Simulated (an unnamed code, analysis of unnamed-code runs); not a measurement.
## FePO4 (P3_121): a line between two Fe sites for an added electron

Aim: the energy barrier that a trapped electron meets when it moves from one Fe atom to another one nearby in FePO4 (P3_121). The model is a cell of 72 host atoms.

Program: the unnamed code. Level of theory: plane-wave PAW DFT, PBEsol+U; relaxation of all atoms of a supercell at fixed charge in a uniform background; PAW set soft_1. Results are calculated unless marked as measured.

This is a report of a sequence of runs, with most program output left out.

In doubt: warnings of the run leave room for a lower electronic state (step 3), so energies may not be the lowest and differences between runs may mislead.

**1. Starting point**

The cell holds 72 atoms: 12 Fe, 12 P and 48 O. Its edges and angles: a = 10.167 Å, b = 10.167 Å, c = 11.340 Å, α = 90.0°, β = 90.0°, γ = 120.0°. It derives from FePO4 (space group P3_121). Nearest the centre at fractional (0.385, 0.750, 0.833): O30 at 1.68 Å, O63 at 1.75 Å, O32 at 2.19 Å, P24 at 2.22 Å, Fe56 at 2.28 Å, Fe19 at 2.28 Å, O33 at 2.67 Å, O35 at 2.89 Å.

Hubbard terms: Fe d 5.0 eV. They were chosen, not fitted, to curb self-interaction in the shells named, the trial site's among them. The two sites are Fe56 and Fe19. The cell's shortest repeat is 10.2 Å. The host's moments were started ferromagnetic, high spin; both sites carry the same spin direction.

**2. The cell without the carrier**

The neutral cell is relaxed first, from small random displacements, so that bond lengths and moments with the carrier can be set beside those of a relaxed cell without it.

neutral.relax/input.yaml reads:

```yaml
crystal:
  lattice:
    - [10.16739344, -6.0e-08, 0.0]
    - [-5.08369667, 8.80522104, 0.0]
    - [0.0, 0.0, 11.34037767]
  atoms:
    - { symbol: Fe, position: [0.270377, 0.270377, 0.0], spin: 5.0 }
    - { symbol: Fe, position: [0.0, 0.229623, 0.666667], spin: 5.0 }
    - { symbol: Fe, position: [0.229623, 0.0, 0.333333], spin: 5.0 }
    - { symbol: P, position: [0.270937, 0.270937, 0.5] }
    - { symbol: P, position: [0.0, 0.229063, 0.166667] }
    - { symbol: P, position: [0.229063, 0.0, 0.833333] }
    - { symbol: O, position: [0.131303, 0.205641, 0.125189] }
    - { symbol: O, position: [0.294359, 0.425662, 0.458522] }
    - { symbol: O, position: [0.074338, 0.368697, 0.791855] }
    - { symbol: O, position: [0.425662, 0.294359, 0.541478] }
    - { symbol: O, position: [0.368697, 0.074338, 0.208145] }
    - { symbol: O, position: [0.205641, 0.131303, 0.874811] }
    - { symbol: O, position: [0.208118, 0.157854, 0.396162] }
    - { symbol: O, position: [0.342146, 0.050265, 0.729495] }
    - { symbol: O, position: [0.449735, 0.291882, 0.062829] }
    - { symbol: O, position: [0.050265, 0.342146, 0.270505] }
    - { symbol: O, position: [0.291882, 0.449735, 0.937171] }
    - { symbol: O, position: [0.157854, 0.208118, 0.603838] }
    - { symbol: Fe, position: [0.270377, 0.770377, 0.0], spin: 5.0 }
    - { symbol: Fe, position: [0.0, 0.729623, 0.666667], spin: 5.0 }
    - { symbol: Fe, position: [0.229623, 0.5, 0.333333], spin: 5.0 }
    - { symbol: P, position: [0.270937, 0.770937, 0.5] }
    - { symbol: P, position: [0.0, 0.729063, 0.166667] }
    - { symbol: P, position: [0.229063, 0.5, 0.833333] }
    - { symbol: O, position: [0.131303, 0.705641, 0.125189] }
    - { symbol: O, position: [0.294359, 0.925662, 0.458522] }
    - { symbol: O, position: [0.074338, 0.868697, 0.791855] }
    - { symbol: O, position: [0.425662, 0.794359, 0.541478] }
    - { symbol: O, position: [0.368697, 0.574338, 0.208145] }
    - { symbol: O, position: [0.205641, 0.631303, 0.874811] }
    - { symbol: O, position: [0.208118, 0.657854, 0.396162] }
    - { symbol: O, position: [0.342146, 0.550265, 0.729495] }
    - { symbol: O, position: [0.449735, 0.791882, 0.062829] }
    - { symbol: O, position: [0.050265, 0.842146, 0.270505] }
    - { symbol: O, position: [0.291882, 0.949735, 0.937171] }
    - { symbol: O, position: [0.157854, 0.708118, 0.603838] }
    - { symbol: Fe, position: [0.770377, 0.270377, 0.0], spin: 5.0 }
    - { symbol: Fe, position: [0.5, 0.229623, 0.666667], spin: 5.0 }
    - { symbol: Fe, position: [0.729623, 0.0, 0.333333], spin: 5.0 }
    - { symbol: P, position: [0.770937, 0.270937, 0.5] }
    - { symbol: P, position: [0.5, 0.229063, 0.166667] }
    - { symbol: P, position: [0.729063, 0.0, 0.833333] }
    - { symbol: O, position: [0.631303, 0.205641, 0.125189] }
    - { symbol: O, position: [0.794359, 0.425662, 0.458522] }
    - { symbol: O, position: [0.574338, 0.368697, 0.791855] }
    - { symbol: O, position: [0.925662, 0.294359, 0.541478] }
    - { symbol: O, position: [0.868697, 0.074338, 0.208145] }
    - { symbol: O, position: [0.705641, 0.131303, 0.874811] }
    - { symbol: O, position: [0.708118, 0.157854, 0.396162] }
    - { symbol: O, position: [0.842146, 0.050265, 0.729495] }
    - { symbol: O, position: [0.949735, 0.291882, 0.062829] }
    - { symbol: O, position: [0.550265, 0.342146, 0.270505] }
    - { symbol: O, position: [0.791882, 0.449735, 0.937171] }
    - { symbol: O, position: [0.657854, 0.208118, 0.603838] }
    - { symbol: Fe, position: [0.770377, 0.770377, 0.0], spin: 5.0 }
    - { symbol: Fe, position: [0.5, 0.729623, 0.666667], spin: 5.0 }
    - { symbol: Fe, position: [0.729623, 0.5, 0.333333], spin: 5.0 }
    - { symbol: P, position: [0.770937, 0.770937, 0.5] }
    - { symbol: P, position: [0.5, 0.729063, 0.166667] }
    - { symbol: P, position: [0.729063, 0.5, 0.833333] }
    - { symbol: O, position: [0.631303, 0.705641, 0.125189] }
    - { symbol: O, position: [0.794359, 0.925662, 0.458522] }
    - { symbol: O, position: [0.574338, 0.868697, 0.791855] }
    - { symbol: O, position: [0.925662, 0.794359, 0.541478] }
    - { symbol: O, position: [0.868697, 0.574338, 0.208145] }
    - { symbol: O, position: [0.705641, 0.631303, 0.874811] }
    - { symbol: O, position: [0.708118, 0.657854, 0.396162] }
    - { symbol: O, position: [0.842146, 0.550265, 0.729495] }
    - { symbol: O, position: [0.949735, 0.791882, 0.062829] }
    - { symbol: O, position: [0.550265, 0.842146, 0.270505] }
    - { symbol: O, position: [0.791882, 0.949735, 0.937171] }
    - { symbol: O, position: [0.657854, 0.708118, 0.603838] }
basis:
  ecutwfc: 420
  xc_grid: 2
hamiltonian:
  xc: pbesol
  hubbard:
    sites: [{ species: Fe, l: d, u_eff: 5.0 }]
    projectors: ortho-atomic
  pseudopotentials: { kind: paw, paw: { folder: soft_1 }, xc_functional: pbe }
kpoints:
  mp_grid: { grid: [1, 1, 1] }
magnetization:
  spin_polarized: true
  initial_magnetization: 60
  spin_locking: { lock_magnetization: hard }
scf:
  occupations: { method: fermi_dirac, width: 0.01 }
  max_iter: 120
  lower_state_search: "off"
output:
  forces: true
relax:
  f_tol: 0.02
  max_steps: 70
  random_displacement: { amplitude: 0.04, seed: 4840 }
checkpoint:
  write: "../neutral.relax.run"
  compress: false
  write_wavefunctions: true
  write_every: 100000
```

On the command line:

```
$ dft run input.yaml --threads 32 --pin off --max-ram 84787MiB --backend cuda --events-out ev --progress --plain --runs-dir out --max-vram 78GiB
```

Wall time 5.4 s (1 × NVIDIA GB200 with 32 threads of Arm Neoverse V2, shared host); peak memory 1.6 GiB; 20 s of CPU time.

The largest displacement from an ideal site is 0.017 Å.

**3. The electron on the first site**

The nearest neighbour or neighbours of the site start displaced and the site's starting moment is changed by the carrier's spin, since a carrier doesn't trap itself in the undistorted lattice.

A.relax/input.yaml reads:

```yaml
crystal:
  lattice:
    - [10.16739344, -6.0e-08, 0.0]
    - [-5.08369667, 8.80522104, 0.0]
    - [0.0, 0.0, 11.34037767]
  atoms:
    - { symbol: Fe, position: [0.271592, 0.270862, 0.000362], spin: 5.0 }
    - { symbol: Fe, position: [4.5e-05, 0.228644, 0.667153], spin: 5.0 }
    - { symbol: Fe, position: [0.229985, 0.000214, 0.33319], spin: 5.0 }
    - { symbol: P, position: [0.270865, 0.270749, 0.499937] }
    - { symbol: P, position: [0.000499, 0.229052, 0.166668] }
    - { symbol: P, position: [0.22952, 1.1e-05, 0.833509] }
    - { symbol: O, position: [0.132098, 0.205822, 0.125684] }
    - { symbol: O, position: [0.293949, 0.425568, 0.459077] }
    - { symbol: O, position: [0.074278, 0.367805, 0.792611] }
    - { symbol: O, position: [0.425822, 0.29429, 0.540936] }
    - { symbol: O, position: [0.369316, 0.074438, 0.207895] }
    - { symbol: O, position: [0.206787, 0.131807, 0.874768] }
    - { symbol: O, position: [0.207977, 0.158158, 0.395858] }
    - { symbol: O, position: [0.342041, 0.049401, 0.729344] }
    - { symbol: O, position: [0.451315, 0.292649, 0.063151] }
    - { symbol: O, position: [0.049978, 0.341744, 0.27071] }
    - { symbol: O, position: [0.292492, 0.450225, 0.937424] }
    - { symbol: O, position: [0.158216, 0.207365, 0.604001] }
    - { symbol: Fe, position: [0.270919, 0.770244, -4.0e-05], spin: 5.0 }
    - { symbol: Fe, position: [5.0e-05, 0.730118, 0.666767], spin: 5.0 }
    - { symbol: Fe, position: [0.229335, 0.500166, 0.333638], spin: 5.0 }
    - { symbol: P, position: [0.271325, 0.771552, 0.500033] }
    - { symbol: P, position: [0.00044, 0.728378, 0.166886] }
    - { symbol: P, position: [0.229092, 0.499588, 0.833442] }
    - { symbol: O, position: [0.131733, 0.704973, 0.125423] }
    - { symbol: O, position: [0.295417, 0.926617, 0.458801] }
    - { symbol: O, position: [0.074411, 0.868875, 0.792515] }
    - { symbol: O, position: [0.42117, 0.798616, 0.533388] }
    - { symbol: O, position: [0.368862, 0.574074, 0.20841] }
    - { symbol: O, position: [0.205642, 0.631024, 0.874497] }
    - { symbol: O, position: [0.208242, 0.658762, 0.396023] }
    - { symbol: O, position: [0.331406, 0.537813, 0.733289] }
    - { symbol: O, position: [0.450324, 0.791559, 0.063034] }
    - { symbol: O, position: [0.050572, 0.841502, 0.270648] }
    - { symbol: O, position: [0.292482, 0.949999, 0.937391] }
    - { symbol: O, position: [0.158203, 0.708875, 0.603764] }
    - { symbol: Fe, position: [0.771122, 0.270466, -0.00012], spin: 5.0 }
    - { symbol: Fe, position: [0.499847, 0.229258, 0.666515], spin: 5.0 }
    - { symbol: Fe, position: [0.729677, 0.000539, 0.333156], spin: 5.0 }
    - { symbol: P, position: [0.771609, 0.271416, 0.500491] }
    - { symbol: P, position: [0.501007, 0.229234, 0.166939] }
    - { symbol: P, position: [0.728755, -0.00083, 0.833671] }
    - { symbol: O, position: [0.632199, 0.205616, 0.125562] }
    - { symbol: O, position: [0.795427, 0.426646, 0.459917] }
    - { symbol: O, position: [0.574079, 0.368326, 0.79202] }
    - { symbol: O, position: [0.926115, 0.294528, 0.54212] }
    - { symbol: O, position: [0.868952, 0.074195, 0.207728] }
    - { symbol: O, position: [0.705345, 0.130537, 0.87491] }
    - { symbol: O, position: [0.709322, 0.15947, 0.39595] }
    - { symbol: O, position: [0.84135, 0.04904, 0.729511] }
    - { symbol: O, position: [0.950865, 0.292028, 0.062566] }
    - { symbol: O, position: [0.551031, 0.341797, 0.271057] }
    - { symbol: O, position: [0.792429, 0.449801, 0.936687] }
    - { symbol: O, position: [0.657993, 0.207662, 0.603906] }
    - { symbol: Fe, position: [0.770502, 0.769952, 0.000566], spin: 5.0 }
    - { symbol: Fe, position: [0.499849, 0.729092, 0.666738], spin: 4.0 }
    - { symbol: Fe, position: [0.730391, 0.50017, 0.334025], spin: 5.0 }
    - { symbol: P, position: [0.771373, 0.771568, 0.500001] }
    - { symbol: P, position: [0.5002, 0.728903, 0.167187] }
    - { symbol: P, position: [0.728831, 0.499833, 0.833276] }
    - { symbol: O, position: [0.63179, 0.705668, 0.126308] }
    - { symbol: O, position: [0.794367, 0.926172, 0.458683] }
    - { symbol: O, position: [0.578615, 0.876474, 0.800687] }
    - { symbol: O, position: [0.92639, 0.795564, 0.54126] }
    - { symbol: O, position: [0.869274, 0.573602, 0.208413] }
    - { symbol: O, position: [0.704906, 0.630622, 0.875266] }
    - { symbol: O, position: [0.708754, 0.658504, 0.396184] }
    - { symbol: O, position: [0.841416, 0.550562, 0.729149] }
    - { symbol: O, position: [0.950037, 0.79093, 0.063029] }
    - { symbol: O, position: [0.549808, 0.842011, 0.270974] }
    - { symbol: O, position: [0.792116, 0.949461, 0.937427] }
    - { symbol: O, position: [0.66864, 0.707095, 0.599865] }
total_charge: -1
basis:
  ecutwfc: 420
  xc_grid: 2
hamiltonian:
  xc: pbesol
  hubbard:
    sites: [{ species: Fe, l: d, u_eff: 5.0 }]
    projectors: ortho-atomic
  pseudopotentials: { kind: paw, paw: { folder: soft_1 }, xc_functional: pbe }
kpoints:
  mp_grid: { grid: [1, 1, 1] }
magnetization:
  spin_polarized: true
  initial_magnetization: 59
  spin_locking: { lock_magnetization: hard }
scf:
  occupations: { method: fermi_dirac, width: 0.01 }
  max_iter: 120
  lower_state_search: "off"
output:
  forces: true
relax:
  f_tol: 0.015
  max_steps: 70
  escape_saddle: false
checkpoint:
  write: "../A.relax.run"
  compress: false
  write_wavefunctions: true
  write_every: 100000
```

Run time: 14 s. Hardware: 1 × NVIDIA GB200 with 32 threads; peak memory 1.5 GiB; 51 s of CPU time.

The steps of the relaxation:

| step | energy less that of the first step (eV) | largest force component (eV/Å) |
| --- | --- | --- |
| 1 | 0.0000 | 3.3210 |
| 2 | -0.4241 | 1.6629 |
| 3 | -0.4781 | 0.4878 |
| 4 | -0.6573 | 0.1272 |
| 5 | -0.6628 | 0.0430 |
| 6 | -0.6648 | 0.0310 |
| 7 | -0.6666 | 0.0183 |
| 8 | -0.6671 | 0.0151 |
| 9 | -0.6674 | 0.0094 |

The atoms that moved most (Å):

| atom | dx | dy | dz | length |
| --- | --- | --- | --- | --- |
| O64 | 0.111 | -0.001 | -0.103 | 0.151 |
| O9 | -0.064 | -0.082 | 0.100 | 0.145 |
| O72 | 0.075 | -0.034 | 0.103 | 0.132 |
| O32 | -0.008 | -0.073 | -0.097 | 0.122 |
| O28 | 0.095 | -0.025 | -0.015 | 0.099 |
| O63 | -0.023 | -0.084 | 0.011 | 0.088 |
| Fe39 | 0.019 | -0.039 | 0.066 | 0.079 |
| P58 | 0.065 | -0.026 | 0.028 | 0.075 |

The moves above count from the input, in which the site's nearest neighbours were already displaced; the distances below compare with the cell without the carrier.

Distances from Fe56 without and with the electron:

| atom | without (Å) | with (Å) |
| --- | --- | --- |
| O72 | 1.87 | 1.99 |
| O32 | 1.87 | 1.99 |
| O28 | 1.88 | 1.99 |
| O63 | 1.88 | 1.99 |

The largest changes of the moments are -0.45 μB on Fe56, -0.08 μB on O32 and -0.08 μB on O72. The largest part sits on the chosen site.

(Part 1 of 2 ends here.)

[Logs are printed without paths, hosts, clocks, repeated set-up lines and the standing remarks that a program may print on its own settings, such as how far it seeks lower states.]

[Hosts, paths, dates, database ids (printed as entryN), source tags and the programs' standing remarks are cut or masked in the printed files.]
